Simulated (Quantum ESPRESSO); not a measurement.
# Angle-resolved view of bilayer P, part 11 of 11

Wanted: the bands by layer, the work function or ionisation potential, and valence spectra of bilayer P.

Quantum ESPRESSO 7.5; DFT, PBE, plane waves, ultrasoft GBRV pseudopotentials, scalar-relativistic.

So far. Step 2 (The crystal that the slab is cut from: self-consistent …): The run ends at a pressure of 2.06 GPa, with forces up to 0.11 eV/Å. Step 4 (Projected DOS and spectra): The DOS rests on a finite mesh, so a small value at the Fermi level is uncertain. At the Fermi level the DOS is 0.17 states/eV a cell, a small value.

## (14) Maps in the surface zone

The bands are solved at chosen points on the fixed potential, and their plane-wave coefficients give each state's share by layer.

The input, bands.in:

```
&control
  calculation = 'bands'
  prefix = 'pes'
  outdir = './tmp'
  pseudo_dir = './pp'
  verbosity = 'high'
/
&system
  ibrav = 0
  nat = 8
  ntyp = 1
  ecutwfc = 40.0
  ecutrho = 200.0
  occupations = 'smearing'
  nbnd = 30
  smearing = 'fd'
  degauss = 0.00147
/
&electrons
  conv_thr = 8e-09
  mixing_beta = 0.3
  electron_maxstep = 120
  mixing_mode = 'local-TF'
  diago_full_acc = .true.
/
ATOMIC_SPECIES
P 30.9738 p_pbe_v1.5.uspp.F.UPF
CELL_PARAMETERS angstrom
 4.379300180 0.000000000 0.000000000
 0.000000000 3.316400230 0.000000000
 0.000000000 0.000000000 22.372767320
ATOMIC_POSITIONS crystal
P 0.419311840 0.500000000 0.664745790
P 0.080688160 0.000000000 0.664745790
P 0.920000810 0.000000000 0.569292680
P 0.579999190 0.500000000 0.569292680
P 0.420000810 0.000000000 0.430707320
P 0.079999190 0.500000000 0.430707320
P 0.919311840 0.500000000 0.335254210
P 0.580688160 0.000000000 0.335254210
K_POINTS crystal
121
 0.18104000 0.37980970 0.00000000 1
 0.26293600 0.37980970 0.00000000 1
 0.34483200 0.37980970 0.00000000 1
 0.42672800 0.37980970 0.00000000 1
 -0.49137600 0.37980970 0.00000000 1
 -0.40948000 0.37980970 0.00000000 1
 ! [... 113 more points ...]
 -0.08189600 0.00000000 0.00000000 1
 0.00000000 0.00000000 0.00000000 1
```

Launch:

```
$ OMP_NUM_THREADS=1 mpirun -n 8 pw.x -nk 8 -in bands.in > bands.out
```

The program printed:

```text
[banner, memory and clock lines left out]
Program PWSCF v.7.5 starts

          URL

     Atomic positions and unit cell read from directory:
     ./tmp/pes.save/

     Message from routine setup:
     using ibrav=0 with symmetry is DISCOURAGED, use correct ibrav instead

     G-vector sticks info

     bravais-lattice index     =            0
     lattice parameter (alat)  =       8.2757  a.u.
     unit-cell volume          =    2192.7441 (a.u.)^3
     number of atoms/cell      =            8
     number of atomic types    =            1
     number of electrons       =        40.00
     number of Kohn-Sham states=           30
     kinetic-energy cutoff     =      40.0000  Ry
     charge density cutoff     =     200.0000  Ry
     Exchange-correlation=  SLA  PW   PBX  PBC
                           (   1   4   3   4   0   0   0)

     celldm(1)=   8.275678  celldm(2)=   0.000000  celldm(3)=   0.000000
     celldm(4)=   0.000000  celldm(5)=   0.000000  celldm(6)=   0.000000

     crystal axes: (cart. coord. in units of alat)
               a(1) = (   1.000000   0.000000   0.000000 )
               a(2) = (   0.000000   0.757290   0.000000 )
               a(3) = (   0.000000   0.000000   5.108754 )

     reciprocal axes: (cart. coord. in units 2 pi/alat)
               b(1) = (  1.000000  0.000000  0.000000 )
               b(2) = (  0.000000  1.320498  0.000000 )
               b(3) = (  0.000000  0.000000  0.195742 )

     PseudoPot. # 1 for P  read from file:
     ./pp/p_pbe_v1.5.uspp.F.UPF
     Pseudo is Ultrasoft + core correction, Zval =  5.0
     Generated by new atomic code, or converted to UPF format
     Using radial grid of  903 points,  6 beta functions with:
                l(1) =   0
                l(2) =   0
                l(3) =   1
                l(4) =   1
                l(5) =   2
                l(6) =   2
     Q(r) pseudized with  8 coefficients,  rinner =    1.300   1.300   1.300
                                                       1.300   1.300

     atomic species   valence    mass     pseudopotential
     P                 5.00    30.97380     P ( 1.00)

      8 Sym. Ops., with inversion, found ( 6 have fractional translation)

                                    s                        frac. trans.

      isym =  1     identity

 cryst.   s( 1) = (     1          0          0      )
                  (     0          1          0      )
                  (     0          0          1      )

 cart.    s( 1) = (  1.0000000  0.0000000  0.0000000 )
                  (  0.0000000  1.0000000  0.0000000 )
                  (  0.0000000  0.0000000  1.0000000 )

      isym =  2     180 deg rotation - cart. axis [0,0,1]

 cryst.   s( 2) = (    -1          0          0      )    f =(  0.5000000 )
                  (     0         -1          0      )       (  0.5000000 )
                  (     0          0          1      )       (  0.0000000 )

 cart.    s( 2) = ( -1.0000000  0.0000000  0.0000000 )    f =(  0.5000000 )
                  (  0.0000000 -1.0000000  0.0000000 )       (  0.3786450 )
                  (  0.0000000  0.0000000  1.0000000 )       (  0.0000000 )

      isym =  3     180 deg rotation - cart. axis [0,1,0]

 cryst.   s( 3) = (    -1          0          0      )    f =(  0.0000000 )
                  (     0          1          0      )       (  0.5000000 )
                  (     0          0         -1      )       ( -0.0000000 )

 cart.    s( 3) = ( -1.0000000  0.0000000  0.0000000 )    f =(  0.0000000 )
                  (  0.0000000  1.0000000  0.0000000 )       (  0.3786450 )
                  (  0.0000000  0.0000000 -1.0000000 )       ( -0.0000000 )

      isym =  4     180 deg rotation - cart. axis [1,0,0]

 cryst.   s( 4) = (     1          0          0      )    f =( -0.5000000 )
                  (     0         -1          0      )       (  0.0000000 )
                  (     0          0         -1      )       ( -0.0000000 )

 cart.    s( 4) = (  1.0000000  0.0000000  0.0000000 )    f =( -0.5000000 )
                  (  0.0000000 -1.0000000  0.0000000 )       (  0.0000000 )
                  (  0.0000000  0.0000000 -1.0000000 )       ( -0.0000000 )

      isym =  5     inversion

 cryst.   s( 5) = (    -1          0          0      )    f =(  0.0000000 )
                  (     0         -1          0      )       (  0.5000000 )
                  (     0          0         -1      )       ( -0.0000000 )

 cart.    s( 5) = ( -1.0000000  0.0000000  0.0000000 )    f =(  0.0000000 )
                  (  0.0000000 -1.0000000  0.0000000 )       (  0.3786450 )
                  (  0.0000000  0.0000000 -1.0000000 )       ( -0.0000000 )

      isym =  6     inv. 180 deg rotation - cart. axis [0,0,1]

 cryst.   s( 6) = (     1          0          0      )    f =( -0.5000000 )
                  (     0          1          0      )       (  0.0000000 )
                  (     0          0         -1      )       ( -0.0000000 )

 cart.    s( 6) = (  1.0000000  0.0000000  0.0000000 )    f =( -0.5000000 )
                  (  0.0000000  1.0000000  0.0000000 )       (  0.0000000 )
                  (  0.0000000  0.0000000 -1.0000000 )       ( -0.0000000 )

      isym =  7     inv. 180 deg rotation - cart. axis [0,1,0]

 cryst.   s( 7) = (     1          0          0      )
                  (     0         -1          0      )
                  (     0          0          1      )

 cart.    s( 7) = (  1.0000000  0.0000000  0.0000000 )
                  (  0.0000000 -1.0000000  0.0000000 )
                  (  0.0000000  0.0000000  1.0000000 )

      isym =  8     inv. 180 deg rotation - cart. axis [1,0,0]

 cryst.   s( 8) = (    -1          0          0      )    f =(  0.5000000 )
                  (     0          1          0      )       (  0.5000000 )
                  (     0          0          1      )       (  0.0000000 )

 cart.    s( 8) = ( -1.0000000  0.0000000  0.0000000 )    f =(  0.5000000 )
                  (  0.0000000  1.0000000  0.0000000 )       (  0.3786450 )
                  (  0.0000000  0.0000000  1.0000000 )       (  0.0000000 )

   Cartesian axes

     site n.     atom                  positions (alat units)
         1        P      tau(   1) = (   0.4193118   0.3786450   3.3960227  )
         2        P      tau(   2) = (   0.0806882   0.0000000   3.3960227  )
         3        P      tau(   3) = (   0.9200008   0.0000000   2.9083763  )
         4        P      tau(   4) = (   0.5799992   0.3786450   2.9083763  )
         5        P      tau(   5) = (   0.4200008   0.0000000   2.2003777  )
         6        P      tau(   6) = (   0.0799992   0.3786450   2.2003777  )
         7        P      tau(   7) = (   0.9193118   0.3786450   1.7127313  )
[...]
-12.0206 -11.9515 -11.4663 -11.4441  -8.8952  -8.7530  -8.2395  -8.1827
    -5.4748  -5.1611  -5.0274  -4.6901  -3.5368  -3.1747  -3.0625  -2.7013
    -1.4787  -0.9817  -0.7198  -0.4463   2.7813   3.4499   3.6024   3.8611
     4.0268   4.0841   4.8655   4.9521   5.9201   5.9758

          k =-0.4914 0.5015 0.0000 (  9376 PWs)   bands (ev):

   -11.7814 -11.7317 -11.7134 -11.6693  -8.6080  -8.5308  -8.4971  -8.4299
    -5.3404  -5.2911  -4.9726  -4.9196  -3.3819  -3.3271  -2.9770  -2.9227
    -1.2706  -1.2096  -0.6015  -0.5671   3.0739   3.1521   3.8208   3.8778
     4.4971   4.5219   4.6401   4.6478   6.0710   6.0764

          k =-0.4095 0.5015 0.0000 (  9369 PWs)   bands (ev):

   -12.0817 -12.0086 -11.4002 -11.3851  -8.9699  -8.8204  -8.1635  -8.1198
[...]
3.9042   4.1215   4.8502   4.9496   5.8181   5.9360

          k =-0.3276 0.5015 0.0000 (  9351 PWs)   bands (ev):

[...]
3.9683   4.1292   4.3554   4.5717   5.0912   5.4792

          k =-0.2457 0.5015 0.0000 (  9348 PWs)   bands (ev):

[...]
3.5089   3.5624   3.9890   4.0799   4.5888   5.1499

          k =-0.1638 0.5015 0.0000 (  9358 PWs)   bands (ev):

[...]
3.0984   3.1917   3.2674   3.5117   4.9227   5.0023

          k =-0.0819 0.5015 0.0000 (  9353 PWs)   bands (ev):

[...]
2.6471   2.7335   3.1784   3.4446   4.1598   4.4325

          k = 0.0000 0.5015 0.0000 (  9362 PWs)   bands (ev):

[...]
2.6314   2.6414   3.3739   3.5249   3.6546   3.8854

          k = 0.1810 0.5834 0.0000 (  9364 PWs)   bands (ev):

[...]
3.2986   3.4368   3.6848   3.6976   4.4288   4.6302

          k = 0.2629 0.5834 0.0000 (  9362 PWs)   bands (ev):

[...]
3.3567   3.5629   3.8934   4.2382   4.5664   4.9955

          k = 0.3448 0.5834 0.0000 (  9363 PWs)   bands (ev):

[...]
3.5583   3.7924   4.3058   4.5482   5.3420   5.7336

          k = 0.4267 0.5834 0.0000 (  9394 PWs)   bands (ev):

[...]
4.2786   4.3698   5.0074   5.0514   5.8645   6.1935

          k =-0.4914 0.5834 0.0000 (  9402 PWs)   bands (ev):

[...]
4.8734   4.8926   4.9834   5.0145   6.1227   6.1758

          k =-0.4095 0.5834 0.0000 (  9394 PWs)   bands (ev):

[...]
k =-0.3276 0.5834 0.0000 (  9365 PWs)   bands (ev):

[...]
k =-0.2457 0.5834 0.0000 (  9358 PWs)   bands (ev):

[...]
k =-0.1638 0.5834 0.0000 (  9354 PWs)   bands (ev):

[...]
k =-0.0819 0.5834 0.0000 (  9343 PWs)   bands (ev):

[...]
k = 0.0000 0.5834 0.0000 (  9348 PWs)   bands (ev):

[...]
k = 0.1810-0.6552 0.0000 (  9360 PWs)   bands (ev):

[...]
k = 0.2629-0.6552 0.0000 (  9368 PWs)   bands (ev):

[...]
k = 0.3448-0.6552 0.0000 (  9370 PWs)   bands (ev):

[...]
k = 0.4267-0.6552 0.0000 (  9390 PWs)   bands (ev):

[...]
k =-0.4914-0.6552 0.0000 (  9382 PWs)   bands (ev):

[...]
k =-0.4095-0.6552 0.0000 (  9382 PWs)   bands (ev):

[...]
k =-0.3276-0.6552 0.0000 (  9376 PWs)   bands (ev):

[...]
k =-0.2457-0.6552 0.0000 (  9368 PWs)   bands (ev):

[...]
k =-0.1638-0.6552 0.0000 (  9359 PWs)   bands (ev):

[...]
k =-0.0819-0.6552 0.0000 (  9343 PWs)   bands (ev):

[...]
k = 0.0000-0.6552 0.0000 (  9348 PWs)   bands (ev):

[...]
k = 0.1810-0.5733 0.0000 (  9368 PWs)   bands (ev):

[...]
k = 0.2629-0.5733 0.0000 (  9350 PWs)   bands (ev):

[...]
k = 0.3448-0.5733 0.0000 (  9363 PWs)   bands (ev):

[...]
k = 0.4267-0.5733 0.0000 (  9390 PWs)   bands (ev):

[...]
k =-0.4914-0.5733 0.0000 (  9402 PWs)   bands (ev):

[...]
k =-0.4095-0.5733 0.0000 (  9382 PWs)   bands (ev):

[...]
k =-0.3276-0.5733 0.0000 (  9367 PWs)   bands (ev):

[...]
k =-0.2457-0.5733 0.0000 (  9359 PWs)   bands (ev):

[...]
k =-0.1638-0.5733 0.0000 (  9356 PWs)   bands (ev):

[...]
k =-0.0819-0.5733 0.0000 (  9346 PWs)   bands (ev):

[...]
k = 0.0000-0.5733 0.0000 (  9356 PWs)   bands (ev):

[...]
k = 0.1810-0.4914 0.0000 (  9356 PWs)   bands (ev):

[...]
k = 0.2629-0.4914 0.0000 (  9342 PWs)   bands (ev):

[...]
k = 0.3448-0.4914 0.0000 (  9354 PWs)   bands (ev):

[...]
k = 0.4267-0.4914 0.0000 (  9361 PWs)   bands (ev):

[...]
k =-0.4914-0.4914 0.0000 (  9374 PWs)   bands (ev):

[...]
k =-0.4095-0.4914 0.0000 (  9365 PWs)   bands (ev):

[...]
k =-0.3276-0.4914 0.0000 (  9349 PWs)   bands (ev):

[...]
k =-0.2457-0.4914 0.0000 (  9346 PWs)   bands (ev):

[...]
k = 0.0000-0.4914 0.0000 (  9368 PWs)   bands (ev):

[...]
k = 0.1810-0.4095 0.0000 (  9356 PWs)   bands (ev):

[...]
k = 0.2629-0.3276 0.0000 (  9367 PWs)   bands (ev):

[...]
k = 0.3448-0.3276 0.0000 (  9362 PWs)   bands (ev):

[...]
k = 0.4267-0.3276 0.0000 (  9350 PWs)   bands (ev):

[...]
k =-0.3276-0.3276 0.0000 (  9362 PWs)   bands (ev):

[...]
k =-0.2457-0.3276 0.0000 (  9359 PWs)   bands (ev):

[...]
k =-0.1638-0.3276 0.0000 (  9361 PWs)   bands (ev):

[...]
k =-0.0819-0.3276 0.0000 (  9386 PWs)   bands (ev):

[...]
k = 0.0000-0.3276 0.0000 (  9391 PWs)   bands (ev):

[...]
3.7666   4.0230   4.1287   4.5389   5.0779   5.4438

          k = 0.1810-0.2457 0.0000 (  9368 PWs)   bands (ev):

[...]
3.8635   4.1259   5.0197   5.1321   5.1504   5.1736

          k = 0.2629-0.2457 0.0000 (  9355 PWs)   bands (ev):

[...]
3.6168   3.8276   5.1383   5.1542   5.2053   5.2604

          k = 0.3448-0.2457 0.0000 (  9360 PWs)   bands (ev):

[...]
3.8680   4.2029   4.7593   4.9849   4.9892   5.4680

          k = 0.4267-0.2457 0.0000 (  9351 PWs)   bands (ev):

[...]
3.8971   4.4096   4.5703   5.0818   5.1530   5.4056

          k =-0.4914-0.2457 0.0000 (  9344 PWs)   bands (ev):

[...]
-0.5389  -0.5321  -0.2805  -0.2586   3.2559   3.3123   3.4688   3.5501
     4.0170   4.1133   4.8719   4.9538   5.4770   5.5129

          k =-0.4095-0.2457 0.0000 (  9355 PWs)   bands (ev):

   -13.2434 -13.1594 -12.4288 -12.4148  -8.3694  -8.0513  -7.4659  -7.1165
    -4.5034  -4.3349  -3.8917  -3.8187  -3.1677  -2.3144  -2.1540  -1.4180
    -0.6737  -0.5479  -0.4710  -0.2303   3.0695   3.0767   3.5319   3.6922
     3.9481   4.3902   4.5813   5.0423   5.0668   5.4354

          k =-0.3276-0.2457 0.0000 (  9360 PWs)   bands (ev):

   -13.5513 -13.4522 -12.0987 -12.0540  -8.5964  -8.3380  -6.9249  -6.6103
    -4.6929  -4.5089  -3.8373  -3.6528  -3.2251  -2.5647  -1.7456  -1.4221
    -0.9934  -0.5817  -0.5251  -0.2645   2.8906   2.9696   3.3608   3.5148
     3.7755   4.1352   4.8306   5.0188   5.0241   5.4265

          k =-0.2457-0.2457 0.0000 (  9355 PWs)   bands (ev):

   -13.8012 -13.6923 -11.8447 -11.7231  -8.6973  -8.5244  -6.3352  -6.1009
[... further rows ...]
```

The job ended after 7.6 min (8 MPI ranks of Arm Neoverse N1, shared host).

A(k, E = -0.30 eV), top over kx and ky. Zero: valence-band maximum; centre [0, 0, 0]; axes [1, 0, 0], [0, 1, 0].

Ten even steps from '0' (0.011 eV⁻¹) to '9' (0.958 eV⁻¹):
```
000000000000000000000
000000000000000000000
000000000000000000000
000000000000000000000
000000000000000000000
000000000000000000000
000000000000000000000
000000000131000000000
000000000434000000000
001000100919001000100
002001100919001100200
001000100919001000100
000000000434000000000
000000000131000000000
000000000000000000000
000000000000000000000
000000000000000000000
000000000000000000000
000000000000000000000
000000000000000000000
000000000000000000000
```
Columns: kx (Å⁻¹) from -1.18 to 1.18; rows upwards: ky (Å⁻¹) from -1.18 to 1.18.

A(k, E = -0.80 eV), top over kx and ky. Zero: valence-band maximum; centre [0, 0, 0]; axes [1, 0, 0], [0, 1, 0].

Ten even steps from '_' (0.03 eV⁻¹) to '@' (2.24 eV⁻¹):
```
__________________________________________
__________________________________________
__________________________________________
__________________________________________
__________________________________________
__________________________________________
__________________::==::__________________
________________....--....________________
..__....__....__==__++__==__....__....__..
..----@@__%%==..==__++__==..==%%__@@----..
..##..**__##..::==__++__==::..##__**..##..
..----@@__%%==..==__++__==..==%%__@@----..
..__....__....__==__++__==__....__....__..
________________....--....________________
__________________::==::__________________
__________________________________________
__________________________________________
__________________________________________
__________________________________________
__________________________________________
__________________________________________
```
Columns: kx (Å⁻¹) from -1.18 to 1.18; rows upwards: ky (Å⁻¹) from -1.18 to 1.18.

Levels are drawn here with a half width of 0.08 eV, so heights of A(k,E) don't compare between steps with other widths.

In the map at -0.30 eV the intensity peaks 0.12 Å⁻¹ from the map's centre (the map runs past the first zone), and 3 % of the points pass 30 % of that peak; the grid step of 0.12 Å⁻¹ is coarse against sharp contours.

## (15) What came out

* ionisation potential: 4.52 eV
* electron affinity (Kohn–Sham): 4.27 eV

In words: The valence top of bilayer P lies 4.52 eV below the vacuum and the lowest empty level 4.27 eV. The gap on the path is direct at Γ. At 21.2 eV the valence spectrum has its highest listed peaks within 10.8 eV at 1.7 eV (P 3p), 3.8 eV (P 3p), 5.4 eV (P 3p) and 9.7 eV (P 3p). At 1486.7 eV the valence spectrum has its highest listed peaks within 15.6 eV at 1.7 eV (P 3p), 3.8 eV (P 3p), 5.3 eV (P 3p), 9.7 eV (P 3s) and 12.8 eV (P 3s). The shell named is the one with most of the intensity, cross sections included, not always the one with most states there. In the main run, from 1486.7 eV towards hard X-rays the P 3s share grows by 21 points, as its cross section falls more slowly with photon energy than those of the shells it gains on. The in-plane lattice is the parent's, not this functional's own, and band edges are sensitive to such strain. Runs of this task that aren't shown: a run on the same cell and settings as one shown (Quantum ESPRESSO). The affinity uses the Kohn–Sham gap, which is too small, so the true affinity is lower and the true ionisation potential usually higher.

[Logs are printed without paths, hosts, clocks, repeated set-up lines and the standing remarks that a program may print on its own settings, such as how far it seeks lower states.]

[Hosts, paths, dates, database ids (printed as entryN), source tags and the programs' standing remarks are cut or masked in the printed files.]

[Maps of the electrostatic potential energy from the unnamed code leave out the sawtooth potential of an applied field or a dipole correction, so their vacuum need not be flat; work functions include it.]
